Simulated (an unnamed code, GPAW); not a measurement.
# SnSe (model structure): what the settings do to the optical spectrum, part 2 of 2

Settings are changed, step by step, from a base run on SnSe (model structure). The structure is a model built here, which may or may not match a known phase. The cell is first relaxed with the unnamed code.

GPAW 26.7.0; DFT, revPBE, plane-wave PAW (GPAW data sets), scalar-relativistic, RPA, optical limit.

So far. Step 3 (Ground state): There is a gap, 1.18 eV on this mesh (points off the mesh can give less), so no carriers' term is needed. Step 6 (Broadening, 0.3 eV): The static polarisability goes from 7.03 to 6.92 Å.

### Step 7. Local-field cutoff, 15 eV (continued)

The runs together. Im polarisability per area against photon energy; read off at these points:

```
photon energy (eV)  base run (Å)  local-field cutoff, 15 eV (Å)
               0.0             0                              0
               0.5        3.0e-4                         3.0e-4
               1.0        6.4e-4                         6.4e-4
               1.5       0.00119                        0.00118
               2.0       0.00335                        0.00326
               2.5       0.00722                        0.00740
               3.0        0.0142                         0.0144
               3.5        0.0180                         0.0180
               4.0        0.0202                         0.0198
               4.5        0.0258                         0.0261
               5.0        0.0327                         0.0327
               5.5        0.0513                         0.0512
               6.0        0.0522                         0.0542
               6.5        0.0621                         0.0681
               7.0        0.0707                         0.0753
               7.5         0.149                          0.168
               8.0         0.276                          0.235
               8.5         0.122                          0.109
               9.0         0.183                          0.158
               9.5         0.145                          0.129
              10.0         0.150                          0.134
              10.5         0.205                          0.185
              11.0         0.233                          0.209
              11.5         0.250                          0.242
              12.0         0.318                          0.308
              12.5         0.356                          0.343
              13.0         0.391                          0.367
              13.5         0.529                          0.500
              14.0         0.672                          0.641
              14.5         0.806                          0.769
              15.0          1.02                          0.969
              15.5          1.16                           1.17
```

### Step 8. Scissors of 1 eV

The gap is opened by hand; the transitions move up and the static response falls.

df.py reads:

```python
from gpaw.response.df import DielectricFunction

df = DielectricFunction('full.gpw', frequencies={'type': 'nonlinear', 'domega0': 0.03, 'omega2': 8},
                        ecut=30,
                        eta=0.1,
                        nbands=75,
                        truncation='2D',
                        eshift=1,
                        txt='df.txt')
for direction in ['x']:
    df.get_polarizability(xc='RPA', direction=direction, filename=f'df_{direction}.csv')
```

Launch:

```console
$ OMP_NUM_THREADS=1 python df.py
```

Numbers of over 12 decimals in the logs are rounded to 6 here.

The program printed:

```text
Using integrator: PointIntegrator
NonLinearFrequencyDescriptor(from 0.000 to 39.955 eV, 435 points)
Nonperiodic BCs:  [False False  True]
Using integrator: PointIntegrator
NonLinearFrequencyDescriptor(from 0.000 to 39.955 eV, 435 points)
Nonperiodic BCs:  [False False  True]

Calculating chi0 body with:
    Ground state adapter containing:
    Number of spins: 1
    Number of kpoints: 156
    Number of irreducible kpoints: 49
    Number of completely occupied states: 20
    Number of partially occupied states: 20

    Linear response parametrization:
    q_c: [0.0, 0.0, 0.0]
[...]
Calculating chi0 optical extensions with:
    Ground state adapter containing:
    Number of spins: 1
    Number of kpoints: 156
    Number of irreducible kpoints: 49
    Number of completely occupied states: 20
    Number of partially occupied states: 20

    Linear response parametrization:
    Number of frequency points: 435
    Planewave cutoff: 30.0
    Number of bands: 75
    Number of planewaves: 127
    Broadening (eta): 0.1
Integrating chi0 head and wings.

Symmetries of q_c:
    Direct symmetries (Uq -> q): 2
    Indirect symmetries (TUq -> q): 2
In total 4 allowed symmetries.

49 groups of equivalent kpoints. 68.589744% reduction.

Integral kind: spectral function wings
```

This step gave:

* static polarisability along x: 5.132 Å
* strongest absorbance peak: 3.214 eV
* peak absorbance: 21.72 %

The absorbance of the free sheet has structure finer than the step of the table below, so its rows give means over 0.5 eV, whole bins alone (the curve runs from 0 to 15.9 eV). Peaks (eV: height): base run 2.21: 16.1, 2.78: 16.1, 3.22: 16.1, 7.91: 6.86; scissors of 1 eV 3.22: 21.7, 3.76: 20.8, 4.20: 20.2, 8.89: 7.68.

The runs together. The absorbance of the free sheet by photon energy; means over each step:

```csv
photon energy (eV),base run (%),scissors of 1 eV (%)
0.5,0.0623,0.0149
1.0,1.03,0.0680
1.5,3.17,0.232
2.0,9.99,1.98
2.5,14.4,5.14
3.0,14.9,14.1
3.5,13.2,19.1
4.0,9.15,19.0
4.5,8.30,16.5
5.0,6.40,11.3
5.5,5.57,10.1
6.0,5.43,7.67
6.5,5.05,6.61
7.0,5.20,6.37
7.5,4.46,5.88
8.0,6.08,5.98
8.5,5.73,5.10
9.0,5.38,6.87
9.5,4.70,6.46
10.0,4.96,6.05
10.5,4.97,5.28
11.0,4.86,5.56
11.5,4.54,5.55
12.0,4.17,5.43
12.5,3.32,5.08
13.0,2.97,4.66
13.5,2.37,3.71
14.0,2.15,3.28
14.5,2.02,2.61
15.0,1.85,2.37
15.5,1.87,2.22
```

The static polarisability goes from 7.03 to 5.13 Å.

### Step 9. Result

Missteps, static runs and runs along another axis are left out of this table.

The series side by side:

```csv
no.,run,static polarisability along x (Å)
1,"dielectric function, RPA",7.029
2,"broadening, 0.3 eV",6.924
3,scissors of 1 eV,5.132
```

### Step 10. Outcome

```
static polarisability along x : 7.03 Å
```

The static polarisability moves most in “scissors of 1 eV” (-27 %) and “broadening, 0.3 eV” (-1 %). On the mesh the gap is 1.22 eV and the least direct gap 1.22 eV. Across the runs of step 9 the static polarisability along x runs from 5.13 Å (scissors of 1 eV) to 7.03 Å (dielectric function, RPA). Excitons and phonon-assisted transitions are missing; revPBE gaps are as a rule too small, which pulls the onset down and the polarisability up. Spin-orbit coupling is left out although heavy atoms are present. The curves end at 16 eV, about where the summed bands run out. GPAW gives the polarisability directly, with the Coulomb interaction cut off across the sheet. In the base run the sum runs over mesh points 0.11 Å⁻¹ apart with no interpolation, so peaks are partly noise of the mesh; over so small a direct gap single mesh points weigh heavily, so ε∞, n and their changes from run to run can be far off.

[Machine, clock and banner lines and Python warnings are left out of the logs.]

[Logs are printed without paths, hosts, clocks, repeated set-up lines and the standing remarks that a program may print on its own settings, such as how far it seeks lower states.]

[Hosts, paths, dates, database ids (printed as entryN), source tags and the programs' standing remarks are cut or masked in the printed files.]
